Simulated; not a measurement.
# GaN (P6_3mc): Si_N, q = −1, part 2 of 2

Wanted: the geometry of Si_N at charge −1 in GaN (P6_3mc), and the states that it brings. We take a cell of 72 host atoms with 1 N taken out and 1 Si put in.

Plane-wave PAW DFT, r2SCAN; relaxation and single points of a defect supercell at fixed charge in a uniform background.

So far: Starting point; Relaxing the atoms, r2SCAN.

### Step 2. Relaxing the atoms, r2SCAN (continued)

Level of this step: plane-wave PAW DFT, r2SCAN; relaxation of all atoms of a defect supercell at fixed charge in a uniform background; PAW set soft_1.

Step by step:

```
step  energy less that of the first step (eV)  largest force component (eV/Å)
   1                                   0.0000                          8.2059
   2                                  -4.9111                          1.5369
   3                                  -5.8145                          0.5435
   4                                  -5.8141                          0.3280
   5                                  -5.8298                          0.0663
   6                                  -5.8310                          0.0093
```

Relaxation step 4 was tried and not accepted.

The atoms that moved most (Å, from the sites as typed, ahead of the random displacement, the mean shift of all atoms taken out):

```
atom      dx      dy      dz  length
Ga33   0.007  -0.003  -0.280   0.280
Ga34  -0.172   0.100   0.095   0.221
Ga26   0.001  -0.187   0.096   0.211
Ga58   0.162   0.093   0.095   0.210
 N60   0.059   0.030  -0.124   0.140
 N28   0.003  -0.066  -0.123   0.140
 N36  -0.049   0.029  -0.121   0.134
 N32   0.003  -0.068   0.098   0.119
```

The largest force component ends at 0.0093 eV/Å, within the tolerance of 0.02 eV/Å. The energy fell by 5.83 eV, counted from the randomly displaced start.

Neighbours of Si35 at the end:

```
atom  distance (Å)
Ga34         2.171
Ga26         2.172
Ga58         2.173
Ga33         2.192
Ga37         3.198
  N3         3.247
 N67         3.248
 N11         3.249
 N43         3.250
 N27         3.256
 N59         3.256
 N36         3.270
 N28         3.285
 N60         3.286
```

### Step 3. Levels and charges at this geometry

The relaxed structure is kept and the sampling changed to a 2×2×2 shifted mesh. This run also reports how far each state near the gap is spread.

The sampling is now a 2×2×2 shifted mesh.

The input, qm1.point/input.yaml:

```yaml
crystal:
  checkpoint: "../qm1.relax.run"
  host: checkpoint
total_charge: -1
basis:
  ecutwfc: 500
  xc_grid: 2
hamiltonian:
  xc: r2scan
  pseudopotentials: { kind: paw, paw: { folder: soft_1 } }
kpoints:
  mp_grid: { grid: [2, 2, 2], shift: [0.5, 0.5, 0.5] }
scf:
  occupations: { method: fermi_dirac, width: 0.01 }
  max_iter: 60
output:
  forces: true
  eigenvalues: true
  charged_corrections:
    epsilon: [5.83, 5.83, 6.02]
    static_epsilon: [10.1, 10.1, 11.19]
    defect_position: [0.555556, 0.444444, 0.437947]
  eigenstates: { localisation: true }
  populations: true
  band_densities: [{ bands: [v1, v1] }, { bands: [c1, c1] }]
  write_density: true
  write_potential: true
  volumetric_format: npy
  elf: true
checkpoint:
  read: "../qm1.relax.run"
  write: "../qm1.point.run"
  compress: false
  write_wavefunctions: false
  write_every: 100000
```

Launch:

```bash
dft run input.yaml --threads 4 --pin off --max-ram 15073MiB --backend cpu --events-out ev --progress --plain --runs-dir out
```

Numbers of over 12 decimals in the logs are rounded to 6 here.

The program printed:

```text
[...]
crystal.checkpoint: the structure is that of <dir>, a `relax` run, at its step 6: its result, under r2scan at a charge of -1 e; 72 atoms read, 0 with a starting moment; crystal.structure_sha256 for this input is
[...]
Crystal: 72 atoms, lattice volume = 818.845 Å³
Basis set: ecut = 500 eV, 20899 PW (Γ), exchange–correlation on 144×144×160 points (8 copies of the dense FFT grid, shifted against one another)
Bands: 396, of which v1, the nominal top of the filled ones, is band 324 counted from 1 (323 counted from 0)
Symmetry: 1 space group operations
[...]
k-points: 4 of 8 (time reversal used)
[...]
Stability of the state it starts from, as read at its close in the unpolarized treatment: not read negative (Ritz values of 1 − χ₀K, real part plus size of imaginary part, from 1.1 to 1.4, by its mixing steps under no symmetry)
[...]
SCF iter   7: F=-150587.216636 eV  HF=-150587.216636 eV  |F-HF|=2.10e-8  |Δ(HF+E_count)|=   2.83e-8  Δρ=3.47e-6  dr2=7.62e-8  dr2_τ=9.54e-9  ethr=1.54e-11  ⟨swp⟩=9.8  Hψ=11126  notcnv=0
SCF 1 converged in 7 iterations: F = -150587.216636 eV  dr2 = 7.62e-8
[...]
SCF converged after 7 iterations
Free energy (F): -150587.216636 eV
[...]
Internal energy: -150587.216636 eV  (E = F + TS)
E sigma→0 (E₀):  -150587.216636 eV
Fermi energy:    11.901140 eV
[...]
--- Forces (eV/Å), atoms counted from 1 ---
  atom   1  Ga    -0.01478611    -0.01582107     0.00254334
  atom   2  Ga    -0.00654554    -0.00864054     0.00312023
  atom   3  N     -0.01199125    -0.05099299    -0.01476144
  [... 7 atoms left out ...]
  atom  11  N      0.02143130     0.00622258    -0.00866679
  [... 14 atoms left out ...]
  atom  26  Ga    -0.01473476    -0.00002393    -0.01827356
  atom  27  N      0.02726493     0.00358090    -0.00666641
  [... 5 atoms left out ...]
  atom  33  Ga    -0.01566319     0.00458755    -0.01098666
  atom  34  Ga     0.00477701    -0.00404975    -0.00011875
  atom  35  Si     0.04244773    -0.01647957     0.03801795
  [... 1 atom left out ...]
  atom  37  Ga    -0.00381118     0.00087234     0.00427669
  [... 20 atoms left out ...]
  atom  58  Ga    -0.01429764     0.00892369    -0.01323677
  [... 8 atoms left out ...]
  atom  67  N      0.04125008     0.03981317    -0.01539567
  [... 5 atoms left out ...]
  max |Σ_I F_I| component: 3.92e-3 eV/Å
[...]
F Makov-Payne    = n/a  (the rows are of the electrons' constant alone; dft place-levels tells what screens the charge)
[...]
--- Band table (eV) ---
[...]
[... further k-points left out ...]
--- Löwdin populations: 72 sites ---
  site symbol       q [e]
     0     Ga     12.1477
     1     Ga     12.1421
     2      N      5.8240
  [... 7 atoms left out ...]
    10      N      5.8237
  [... 14 atoms left out ...]
    25     Ga     12.3892
    26      N      5.8238
  [... 5 atoms left out ...]
    32     Ga     12.3761
    33     Ga     12.3896
    34     Si      4.4060
  [... 1 atom left out ...]
    36     Ga     12.1382
  [... 20 atoms left out ...]
    57     Ga     12.3891
  [... 8 atoms left out ...]
    66      N      5.8240
  [... 5 atoms left out ...]
  spilling = 0.001776 (of n_electrons = 648.000000)
--- Band densities, each state counted as filled ---
  window                                       electrons  max residual (eV)  cut levels
  bands: [v1, v1]                               2.000000             2.9e-9           0
  bands: [c1, c1]                               2.000000             1.7e-4           0
```

The job ended after 2.4 min (4 threads of Intel Xeon 6975P-C (Granite Rapids), shared host; peak memory 7.1 GiB).

Under r2SCAN at a 2×2×2 shifted mesh the largest force component on this structure is 0.05 eV/Å.

From eigenstates.tsv, first k-point; energies on the run's zero. The participation number counts the atoms that a state is spread over, of 72; bands count from 0.

```
spin  band  energy (eV)  occupation  participation  largest share on  share
both   318        8.932        2.00           39.4               N44   0.05
both   319        9.109        2.00           44.1               N20   0.04
both   320        9.159        2.00           43.5               N52   0.04
both   321       10.348        2.00            8.2              Si35   0.30
both   322       10.450        2.00            8.5              Si35   0.29
both   323       10.700        2.00            7.7              Si35   0.29
both   324       13.488        0.00           68.7               N19   0.02
both   325       14.220        0.00           59.7               N55   0.03
both   326       14.236        0.00           58.8              Ga26   0.03
both   327       14.404        0.00           66.4              Si35   0.03
both   328       14.486        0.00           65.5               Ga5   0.03
```

Under r2SCAN at the first k-point of a 2×2×2 shifted mesh, the highest filled state is spread over 8 of 72 atoms, and the lowest empty one, 2.79 eV above it, is spread over 69 of 72 atoms.

Valence electrons by atom (Löwdin), nearest atoms first, with the excess over far atoms of the same element, which can also hold differences between inequivalent host sites (the log counts sites from 0):

```
atom  distance from the centre (Å)  electrons  excess
Si35                          0.04      4.406       -
Ga26                          2.16     12.389   0.229
Ga58                          2.16     12.389   0.229
Ga34                          2.16     12.390   0.230
Ga33                          2.23     12.376   0.216
Ga37                          3.16     12.138  -0.022
  N3                          3.24      5.824  -0.005
 N11                          3.25      5.824  -0.006
```

Smooth density of the highest filled band in the ac plane at fractional y = 0.444, through the centre, with atoms of Ga and N and Si within 0.45 Å of it.

Ten steps, logarithmic in the rise over the least value, from '_' (0.00 Å⁻³) to '@' (0.12 Å⁻³), each cell a mean:
```
________..::::..______________________________..::..__
__________..::::____________________________..::::..__
__________..::..______________________________..::..__
______________________________________________________
______________________________________________________
__________....__..__________..::..____________..::____
____________..________....__....__......________..____
____________________..::..________....::..____________
______________________..______________________________
__________________..::------..__::----::..____________
..::......__....__::==****++--::==****++==..__..____..
--------==::--==::--**##%%%%**==##%%%%##++::--==::--==
++====**####%%%%++--**%%@@@@##**%%@@@@##++--**@@######
++--==**%%%%@@@@++::**%%@@%%****##@@%%##++--##@@%%@@##
==----==**==++**==::++##%%##**++##%%##**==::++**==++++
::....::::....::....--++****==::++**++==::..::::__..::
____________________..::----..__::----::..____________
__________....______________::--..____________....____
____________..______....____==++--____....______..____
____________________......__::--..__......____________
______________________________________________________
______________________________________________________
______________________________________________________
__________..____________________________________..____
```
Columns run along a (9.5 Å), rows up along c (10.4 Å). Atoms in or near the plane, at fractional coordinates: Ga at (0.23, 0.25), N at (0.22, 0.44), Ga at (0.22, 0.75), N at (0.22, 0.94), Ga at (0.56, 0.22), Si at (0.56, 0.43), Ga at (0.56, 0.74), N at (0.56, 0.93), Ga at (0.89, 0.25), N at (0.90, 0.44), Ga at (0.89, 0.75), N at (0.89, 0.94).

Smooth density of the lowest empty band in the ac plane at fractional y = 0.444, through the centre, with atoms of Ga and N and Si within 0.45 Å of it.

Values in units of 1e-2 Å⁻³, 13 rows by 16 columns, each cell a mean:
```
 0.1  0.1  0.6  2.5  1.0  0.1  0.2  0.2  2.2  2.4  0.2  0.2  0.1  0.8  2.5  0.8
 0.1  0.1  0.2  0.8  0.3  0.1  0.2  0.1  0.8  0.9  0.1  0.2  0.1  0.2  0.8  0.2
 0.3  0.3  0.3  0.0  0.2  0.2  0.2  0.4  0.3  0.2  0.4  0.2  0.2  0.2 -0.1  0.3
 0.1  0.1  0.2 -0.2  0.1  0.1  0.1  0.3 -0.1 -0.3  0.3  0.1  0.1  0.1 -0.2  0.2
 0.1  0.1  0.2  0.3  0.2  0.1  0.0  0.1  0.3  0.3  0.1  0.0  0.1  0.2  0.3  0.2
 0.1  0.1  0.1  0.1  0.1  0.1  0.1  0.0  0.0  0.0  0.0  0.0  0.1  0.2  0.1  0.1
 0.1  0.1  0.3  1.0  0.4  0.0  0.1  0.2  0.2  0.2  0.2  0.1  0.0  0.3  1.0  0.4
 0.0  0.0  0.5  1.8  0.7  0.0  0.0  0.2  0.2  0.2  0.2  0.1  0.0  0.5  1.7  0.7
 0.1  0.1  0.1  0.2  0.2  0.1  0.0  0.1  0.3  0.3  0.1  0.0  0.1  0.2  0.2  0.1
 0.1  0.1  0.3 -0.4  0.1  0.2  0.0  0.1  0.1  0.1  0.1  0.0  0.2  0.2 -0.5  0.3
 0.1  0.1  0.1  0.3  0.2  0.1  0.1  0.1  0.2  0.2  0.1  0.1  0.1  0.2  0.3  0.2
 0.2  0.2  0.2  0.2  0.1  0.1  0.1  0.2  0.4  0.4  0.3  0.1  0.1  0.1  0.2  0.2
 0.3  0.3  0.1  0.2  0.1  0.2  0.3  0.2  0.2  0.2  0.2  0.3  0.2  0.1  0.2  0.1
```
Columns run along a (9.5 Å), rows up along c (10.4 Å). Atoms in or near the plane, at fractional coordinates: Ga at (0.23, 0.25), N at (0.22, 0.44), Ga at (0.22, 0.75), N at (0.22, 0.94), Ga at (0.56, 0.22), Si at (0.56, 0.43), Ga at (0.56, 0.74), N at (0.56, 0.93), Ga at (0.89, 0.25), N at (0.90, 0.44), Ga at (0.89, 0.75), N at (0.89, 0.94).

ELF in the ac plane at fractional y = 0.444, through the centre, with atoms of Ga and N and Si within 0.45 Å of it. It is the smooth field of the valence electrons, not physical close to the nuclei.

Ten even steps from '_' (0.03) to '@' (0.85), each cell a mean:
```
--..::**@@##++%%%%--..::++@@##**%%%%--..::++@@##++%%%%
==..::**@@==--##%%==..::**@@++::##@@==..::**@@++::##@@
--__..++%%@@%%%%##::__..++%%@@%%@@##--__..==%%@@%%@@##
..____::==++++==--..____::==****++==..____..==++++++--
............__..................................__....
--====::..______::--++==::..______..--++==--..______..
++##**==..______::++##**--..______::++##**==::______::
**####++::......::******==::......::++****++::......::
==++++--........::--==--::..........::====--........::
..::::..__________..........................__________
........::----::....::--++++++==++++==::....::----::::
::::::--##%%%%##==::--++%%%%**++##@@##==::::**%%%%%%**
==::::**@@****@@##::--**@@%%==--++@@%%++::==%%%%++%%@@
++..--##@@==--%%##::--##%%**--====##%%++::==@@**::**@@
--__..++%%@@@@@@**....==####******##**--..--%%@@%%@@%%
..____::==++++==--____::**@@@@@@@@%%==..__..==++++++==
............__......__..--++++++++==::____............
--====::..______..::--::::::____..::::::--::..______..
++####==..______::==**++--..______..--****--..______::
**####++::......--**##**==::____..::++####++::......::
==++++--........::++**++==::......::==**++==::......::
..::::..__________::--::..________..::--::..__________
........::----::............::::::............------::
::..::--##%%%%##++::....--**%%%%##++::....--**%%%%%%**
```
Columns run along a (9.5 Å), rows up along c (10.4 Å). Atoms in or near the plane, at fractional coordinates: Ga at (0.23, 0.25), N at (0.22, 0.44), Ga at (0.22, 0.75), N at (0.22, 0.94), Ga at (0.56, 0.22), Si at (0.56, 0.43), Ga at (0.56, 0.74), N at (0.56, 0.93), Ga at (0.89, 0.25), N at (0.90, 0.44), Ga at (0.89, 0.75), N at (0.89, 0.94).

From the caveats of place-levels on the r2SCAN run of this state at a 2×2×2 shifted mesh, each cut to its opening words:

- charge −1: it parts from the run at its places by a charge that spreads by about 1.4 Å along one vector (1.4 Å or more is wide), by its potential at epsilon [5.83, 5.83, [...]
- charge −1: its alignment with the host at atomic sites is doubtful: the mean over the far sites moves by +0.0672 eV from their farther parts to their nearer, more than [...]
- charge −1: its displacements don't fall off away from the defect: farther atoms stand 0.027 Å off the host's places

### Step 4. Results

```yaml
charge: −1
total_moment: none, the run has no spin polarisation
energy_gained_in_the_first_finished_relaxation_of_this_state_as_set_up: 5.83 eV, from the randomly displaced start
largest_displacement_from_the_ideal_sites: 0.28 Å
neighbours_of_si35: Ga 2.17, Ga 2.17, Ga 2.17, Ga 2.19, Ga 3.20, N 3.25, N 3.25, N 3.25, N 3.25, N 3.26, N 3.26, N 3.27, N 3.28, N 3.29 Å
move_of_si35_off_its_site: 0.04 Å
highest_filled_state_at_the_first_k_point: spread over 8 of 72 atoms
lowest_empty_state_at_the_first_k_point: 2.79 eV above it, spread over 69 of 72 atoms
```

**Reading.** At charge −1 the cell relaxes by 5.83 eV from its start (a figure that depends in part on that start) in its first finished relaxation; after the last one (r2SCAN) atoms stand up to 0.28 Å from the ideal sites; at the first k-point the highest filled state is spread over 8 of 72 atoms and the lowest empty one lies 2.79 eV above it. place-levels (r2SCAN) holds charge −1 at 0 μB, and puts (0/−1) at 1.38 eV above the valence top, with a gap of 2.35 eV. The energy fell by 5.831 eV from the randomly displaced start; against the sites as typed, Ga33 ends farthest off, by 0.28 Å, once the mean shift is taken out. Against a neutral run at the same places, place-levels reads the difference in charge as wide (1.44 Å where it is widest against the cell, wide from 1.43 Å); the carrier so read can be that of either run. What this leaves open: r2SCAN makes the gap too small and tends to spread out bound carriers.

[Logs are printed without paths, hosts, clocks, repeated set-up lines and the standing remarks that a program may print on its own settings, such as how far it seeks lower states.]

[Hosts, paths, dates, database ids (printed as entryN), source tags and the programs' standing remarks are cut or masked in the printed files.]

[A defect's name tells the site on which it was built; relaxed atoms can leave that site.]

[For some hosts the program warned that the k-mesh of the response run may be too coarse for force constants and the static dielectric constant; such warnings are not shown here.]
